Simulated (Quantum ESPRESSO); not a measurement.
# Be2C (Fm-3m): phonons against volume, part 4 of 10

Wanted: mode Grüneisen parameters of Be2C and a free-energy fit over volumes.

Measurements to reproduce:
- heat capacity C_P per formula unit 43.3 J/mol/K near room temperature (given in “High-Throughput Prediction of Finite-Temperature Properties using the Quasi-Harmonic Approximation”, 2016, arXiv:1603.06924)

Quantum ESPRESSO 7.5; DFT LDA, scalar-relativistic, plane waves, GBRV ultrasoft pseudopotentials.

So far. Step 3 (Finding the static equilibrium): After the last step pw.x solved the final cell once more on a basis chosen for it, which moves the energy without moving the atoms. Step 4 (Self-consistent run): On a basis chosen for the relaxed cell the pressure is -0.056 GPa, small enough for phonons.

The database entry behind the starting cell differs from later determinations by our own check (0.1 to 0.3 % short, probably kX units), so it need not match the best structure at ambient conditions.

## (5) Born charges and dielectric tensor

In a polar crystal the Born charges and ε∞ give the long-range dipole term that a finite supercell misses. They are those of this k-mesh and were not tested on a denser one; where the gap is small they converge slowly, and the LO modes with them.

Input file ph.in:

```
phonons
&INPUTPH
  prefix = 'x'
  outdir = './tmp'
  fildyn = 'x.dyn'
  tr2_ph = 1.0d-18
  epsil  = .true.
/
0.000000000 0.000000000 0.000000000
```

Input file scf.in:

```
&CONTROL
  calculation = 'scf'
  prefix      = 'x'
  outdir      = './tmp'
  pseudo_dir  = './pseudo'
  tprnfor     = .true.
  tstress     = .true.
/
&SYSTEM
  ibrav       = 0
  nat         = 3
  ntyp        = 2
  ecutwfc     = 45.0
  ecutrho     = 270.0
  occupations = 'fixed'
  nbnd        = 8
/
&ELECTRONS
  conv_thr         = 1.0d-12
  mixing_beta      = 0.7
  electron_maxstep = 100
/
ATOMIC_SPECIES
 Be      9.0122  Be.upf
 C      12.0110  C.upf
CELL_PARAMETERS angstrom
     0.000000000    2.134741103    2.134741103
     2.134741103    0.000000000    2.134741103
     2.134741103    2.134741103    0.000000000
ATOMIC_POSITIONS crystal
 Be     0.250000000   0.250000000   0.250000000
 Be     0.750000000   0.750000000   0.750000000
 C      0.000000000   0.000000000   0.000000000
K_POINTS automatic
 12 12 12 0 0 0
```

On the command line:

```console
$ OMP_NUM_THREADS=1 mpirun -n 8 ph.x -nk 8 -in ph.in > ph.out
```

The program printed:

```text
[banner, memory and clock lines left out]
Program PHONON v.7.5

     ./tmp/x.save/

     IMPORTANT: XC functional enforced from input :
     Exchange-correlation= PZ
                           (   1   1   0   0   0   0   0)
     Any further DFT definition will be discarded
     Please, verify this is what you really want

     G-vector sticks info

     Reading collected, re-writing distributed wavefunctions in ./tmp/

     Number and degeneracy of irreps per q-point
       N         xq(1)         xq(2)         xq(3)   N irreps
       1   0.000000000   0.000000000   0.000000000       3
        3   3   3

     Calculation of q =    0.0000000   0.0000000   0.0000000

     phonons

     bravais-lattice index     =            0
     lattice parameter (alat)  =       5.7050  a.u.
     unit-cell volume          =     131.2992 (a.u.)^3
     number of atoms/cell      =            3
     number of atomic types    =            2
     kinetic-energy cut-off    =      45.0000  Ry
     charge density cut-off    =     270.0000  Ry
     convergence threshold     =      1.0E-18
     beta                      =       0.7000
     number of iterations used =            4
     Exchange-correlation= PZ
                           (   1   1   0   0   0   0   0)

     celldm(1)=    5.70505  celldm(2)=    0.00000  celldm(3)=    0.00000
     celldm(4)=    0.00000  celldm(5)=    0.00000  celldm(6)=    0.00000

     crystal axes: (cart. coord. in units of alat)
               a(1) = (  0.0000  0.7071  0.7071 )
               a(2) = (  0.7071  0.0000  0.7071 )
               a(3) = (  0.7071  0.7071  0.0000 )

     reciprocal axes: (cart. coord. in units 2 pi/alat)
               b(1) = ( -0.7071  0.7071  0.7071 )
               b(2) = (  0.7071 -0.7071  0.7071 )
               b(3) = (  0.7071  0.7071 -0.7071 )

     Atoms inside the unit cell:

     Cartesian axes

     site n.  atom      mass           positions (alat units)
        1  Be      9.0122   tau(    1) = (    0.35355    0.35355    0.35355  )
        2  Be      9.0122   tau(    2) = (    1.06066    1.06066    1.06066  )
        3  C      12.0110   tau(    3) = (    0.00000    0.00000    0.00000  )

     Computing dynamical matrix for
                    q = (   0.0000000   0.0000000   0.0000000 )

     49 Sym.Ops. (with q -> -q+G )

     G cutoff =  222.5985  (   9841 G-vectors)     FFT grid: ( 30, 30, 30)
     G cutoff =  148.3990  (   5329 G-vectors)  smooth grid: ( 25, 25, 25)
     number of k points=    72
                       cart. coord. in units 2pi/alat
        k(    1) = (   0.0000000   0.0000000   0.0000000), wk =   0.0011574
        k(    2) = (   0.0589256   0.0589256  -0.0589256), wk =   0.0092593
        k(    3) = (   0.1178511   0.1178511  -0.1178511), wk =   0.0092593
        k(    4) = (   0.1767767   0.1767767  -0.1767767), wk =   0.0092593
        k(    5) = (   0.2357023   0.2357023  -0.2357023), wk =   0.0092593
        k(    6) = (   0.2946278   0.2946278  -0.2946278), wk =   0.0092593
        k(    7) = (  -0.3535534  -0.3535534   0.3535534), wk =   0.0046296
        k(    8) = (   0.1178511   0.0000000  -0.0000000), wk =   0.0069444
        k(    9) = (   0.1767767   0.0589256  -0.0589256), wk =   0.0277778
        k(   10) = (   0.2357023   0.1178511  -0.1178511), wk =   0.0277778
        k(   11) = (   0.2946278   0.1767767  -0.1767767), wk =   0.0277778
        k(   12) = (   0.3535534   0.2357023  -0.2357023), wk =   0.0277778
        k(   13) = (  -0.2946278  -0.4124790   0.4124790), wk =   0.0277778
        k(   14) = (  -0.2357023  -0.3535534   0.3535534), wk =   0.0277778
        k(   15) = (  -0.1767767  -0.2946278   0.2946278), wk =   0.0277778
        k(   16) = (  -0.1178511  -0.2357023   0.2357023), wk =   0.0277778
[...]
k(   65) = (  -0.2357023  -0.4714045   0.7071068), wk =   0.0277778
        k(   66) = (  -0.1767767  -0.4124790   0.6481812), wk =   0.0555556
        k(   67) = (  -0.1178511  -0.3535534   0.5892557), wk =   0.0277778
        k(   68) = (  -0.1178511  -0.4714045   0.7071068), wk =   0.0277778
        k(   69) = (  -0.0589256  -0.4124790   0.6481812), wk =   0.0555556
        k(   70) = (   0.0000000  -0.3535534   0.5892557), wk =   0.0277778
        k(   71) = (  -0.7071068   0.2357023   0.0000000), wk =   0.0138889
        k(   72) = (  -0.7071068   0.3535534   0.0000000), wk =   0.0069444

     PseudoPot. # 1 for Be read from file:
     ./pseudo/Be.upf
     Pseudo is Ultrasoft, Zval =  4.0
     Using radial grid of  769 points,  6 beta functions with:
                l(1) =   0
                l(2) =   0
                l(3) =   0
                l(4) =   1
                l(5) =   1
                l(6) =   2
     Q(r) pseudized with 10 coefficients,  rinner =    1.000   1.000   1.000
                                                       1.000   1.000

     PseudoPot. # 2 for C  read from file:
     ./pseudo/C.upf
     Pseudo is Ultrasoft + core correction, Zval =  4.0
     Using radial grid of  721 points,  4 beta functions with:
                l(1) =   0
                l(2) =   0
                l(3) =   1
                l(4) =   1
     Q(r) pseudized with  8 coefficients,  rinner =    1.100   1.100   1.100

     Mode symmetry, O_h (m-3m)  point group:

     Electric field:
     Dielectric constant
     Born effective charges as d Force / d E

     Atomic displacements:
     There are    3 irreducible representations

     Representation     1      3 modes -  To be done

     Representation     2      3 modes -  To be done

     Representation     3      3 modes -  To be done

     Alpha used in Ewald sum =   2.7000

     Electric Fields Calculation

      thresh= 1.000E-02 alpha_mix =  0.700 |ddv_scf|^2 =  1.497E-07

      thresh= 3.870E-05 alpha_mix =  0.700 |ddv_scf|^2 =  1.096E-09

      thresh= 3.311E-06 alpha_mix =  0.700 |ddv_scf|^2 =  5.266E-11

      thresh= 7.257E-07 alpha_mix =  0.700 |ddv_scf|^2 =  1.858E-13

      thresh= 4.310E-08 alpha_mix =  0.700 |ddv_scf|^2 =  1.525E-15

      thresh= 3.906E-09 alpha_mix =  0.700 |ddv_scf|^2 =  2.217E-18

      thresh= 1.489E-10 alpha_mix =  0.700 |ddv_scf|^2 =  6.107E-20

     End of electric fields calculation

          Dielectric constant in cartesian axis

          (       6.853111579      -0.000000000      -0.000000000 )
          (      -0.000000000       6.853111579      -0.000000000 )
          (      -0.000000000       0.000000000       6.853111579 )

          Effective charges (d Force / dE) in cartesian axis without acoustic sum rule applied (asr)

           atom    1  Be    Mean Z*:        1.53533
      Ex  (        1.53533       -0.00000       -0.00000 )
      Ey  (       -0.00000        1.53533       -0.00000 )
      Ez  (       -0.00000       -0.00000        1.53533 )
           atom    2  Be    Mean Z*:        1.53533
      Ex  (        1.53533       -0.00000       -0.00000 )
      Ey  (       -0.00000        1.53533       -0.00000 )
      Ez  (       -0.00000       -0.00000        1.53533 )
           atom    3  C     Mean Z*:       -3.04088
      Ex  (       -3.04088        0.00000       -0.00000 )
      Ey  (        0.00000       -3.04088       -0.00000 )
      Ez  (       -0.00000       -0.00000       -3.04088 )

          Effective charges Sum: Mean:        0.02979
              0.02979       -0.00000       -0.00000
             -0.00000        0.02979       -0.00000
             -0.00000       -0.00000        0.02979

          Effective charges (d Force / dE) in cartesian axis with asr applied:
           atom    1  Be    Mean Z*:        1.52540
      E*x (        1.52540       -0.00000        0.00000 )
      E*y (       -0.00000        1.52540       -0.00000 )
      E*z (       -0.00000        0.00000        1.52540 )
           atom    2  Be    Mean Z*:        1.52540
      E*x (        1.52540       -0.00000        0.00000 )
      E*y (       -0.00000        1.52540       -0.00000 )
      E*z (       -0.00000        0.00000        1.52540 )
           atom    3  C     Mean Z*:       -3.05081
      E*x (       -3.05081        0.00000       -0.00000 )
      E*y (        0.00000       -3.05081        0.00000 )
      E*z (        0.00000       -0.00000       -3.05081 )

     Representation #   1 modes #   1   2   3

     Self-consistent Calculation

      thresh= 1.000E-02 alpha_mix =  0.700 |ddv_scf|^2 =  8.983E-07

      thresh= 9.478E-05 alpha_mix =  0.700 |ddv_scf|^2 =  1.187E-08

      thresh= 1.090E-05 alpha_mix =  0.700 |ddv_scf|^2 =  4.200E-10

      thresh= 2.049E-06 alpha_mix =  0.700 |ddv_scf|^2 =  3.993E-13

      thresh= 6.319E-08 alpha_mix =  0.700 |ddv_scf|^2 =  5.602E-16

      thresh= 2.367E-09 alpha_mix =  0.700 |ddv_scf|^2 =  2.866E-17

      thresh= 5.353E-10 alpha_mix =  0.700 |ddv_scf|^2 =  1.802E-20

     End of self-consistent calculation

     Convergence has been achieved

     Representation #   2 modes #   4   5   6

     Self-consistent Calculation

      thresh= 1.000E-02 alpha_mix =  0.700 |ddv_scf|^2 =  4.087E-07

      thresh= 6.393E-05 alpha_mix =  0.700 |ddv_scf|^2 =  3.073E-09

[...]
End of self-consistent calculation

     Convergence has been achieved

     Representation #   3 modes #   7   8   9

     Self-consistent Calculation

      thresh= 1.000E-02 alpha_mix =  0.700 |ddv_scf|^2 =  4.830E-07

      thresh= 6.950E-05 alpha_mix =  0.700 |ddv_scf|^2 =  1.653E-08

      thresh= 1.286E-05 alpha_mix =  0.700 |ddv_scf|^2 =  2.867E-10

      thresh= 1.693E-06 alpha_mix =  0.700 |ddv_scf|^2 =  7.384E-12

      thresh= 2.717E-07 alpha_mix =  0.700 |ddv_scf|^2 =  1.793E-14

      thresh= 1.339E-08 alpha_mix =  0.700 |ddv_scf|^2 =  3.067E-17

      thresh= 5.538E-10 alpha_mix =  0.700 |ddv_scf|^2 =  2.422E-18

      thresh= 1.556E-10 alpha_mix =  0.700 |ddv_scf|^2 =  3.796E-21

     End of self-consistent calculation

     Convergence has been achieved

     Number of q in the star =    1
     List of q in the star:
          1   0.000000000   0.000000000   0.000000000

          Dielectric constant in cartesian axis

          (       6.853111579      -0.000000000      -0.000000000 )
          (      -0.000000000       6.853111579      -0.000000000 )
          (      -0.000000000       0.000000000       6.853111579 )

          Effective charges (d Force / dE) in cartesian axis without acoustic sum rule applied (asr)

           atom    1  Be    Mean Z*:        1.53533
      Ex  (        1.53533       -0.00000       -0.00000 )
      Ey  (       -0.00000        1.53533       -0.00000 )
      Ez  (       -0.00000       -0.00000        1.53533 )
           atom    2  Be    Mean Z*:        1.53533
      Ex  (        1.53533       -0.00000       -0.00000 )
      Ey  (       -0.00000        1.53533       -0.00000 )
      Ez  (       -0.00000       -0.00000        1.53533 )
           atom    3  C     Mean Z*:       -3.04088
      Ex  (       -3.04088        0.00000       -0.00000 )
      Ey  (        0.00000       -3.04088       -0.00000 )
      Ez  (       -0.00000       -0.00000       -3.04088 )

          Effective charges Sum: Mean:        0.02979
              0.02979       -0.00000       -0.00000
             -0.00000        0.02979       -0.00000
             -0.00000       -0.00000        0.02979

          Effective charges (d Force / dE) in cartesian axis with asr applied:
           atom    1  Be    Mean Z*:        1.52540
      E*x (        1.52540       -0.00000        0.00000 )
      E*y (       -0.00000        1.52540       -0.00000 )
      E*z (       -0.00000        0.00000        1.52540 )
           atom    2  Be    Mean Z*:        1.52540
      E*x (        1.52540       -0.00000        0.00000 )
      E*y (       -0.00000        1.52540       -0.00000 )
      E*z (       -0.00000        0.00000        1.52540 )
           atom    3  C     Mean Z*:       -3.05081
      E*x (       -3.05081        0.00000       -0.00000 )
      E*y (        0.00000       -3.05081        0.00000 )
      E*z (        0.00000       -0.00000       -3.05081 )

     Diagonalizing the dynamical matrix

     q = (    0.000000000   0.000000000   0.000000000 )

 **************************************************************************
     freq (    1) =       0.416540 [THz] =      13.894275 [cm-1]
     freq (    2) =       0.416540 [THz] =      13.894275 [cm-1]
     freq (    3) =       0.416540 [THz] =      13.894275 [cm-1]
     freq (    4) =      20.251036 [THz] =     675.501859 [cm-1]
     freq (    5) =      20.251036 [THz] =     675.501859 [cm-1]
     freq (    6) =      20.251036 [THz] =     675.501859 [cm-1]
     freq (    7) =      21.678196 [THz] =     723.106774 [cm-1]
     freq (    8) =      21.678196 [THz] =     723.106774 [cm-1]
     freq (    9) =      21.678196 [THz] =     723.106774 [cm-1]
 **************************************************************************

     Mode symmetry, O_h (m-3m)  point group:

     freq (   1-   3) =         13.9  [cm-1]   --> T_1u G_15  G_4- I
     freq (   4-   6) =        675.5  [cm-1]   --> T_1u G_15  G_4- I
     freq (   7-   9) =        723.1  [cm-1]   --> T_2g G_25' G_5+ R
```

Wall time 22 s (8 MPI ranks of Arm Neoverse V2, shared host).

ε∞:

```
6.85 0.00 0.00
0.00 6.85 0.00
0.00 0.00 6.85
```

Born charge (rows field, columns displacement), before the sum rule (e), principal values of the symmetric part by kind of site:

```
atom  atoms with these values    low  middle   high   mean
 Be1                        2   1.54    1.54   1.54   1.54
  C3                        1  -3.04   -3.04  -3.04  -3.04
```

In full for C3:

```
-3.04  0.00  0.00
 0.00 -3.04  0.00
 0.00  0.00 -3.04
```

The Born charges sum to zero within 0.030 e; the rest is removed before use. Acoustic frequencies in this log differ from zero by the error of the sum rule, which ph.x does not impose.

(Continued in part 5 of 10.)

[Logs are printed without paths, hosts, clocks, repeated set-up lines and the standing remarks that a program may print on its own settings, such as how far it seeks lower states.]

[Hosts, paths, dates, database ids (printed as entryN), source tags and the programs' standing remarks are cut or masked in the printed files.]

[A step with changed settings may run another functional than the one named; its input shows which.]

[Of the runs on displaced cells, only some may be shown.]
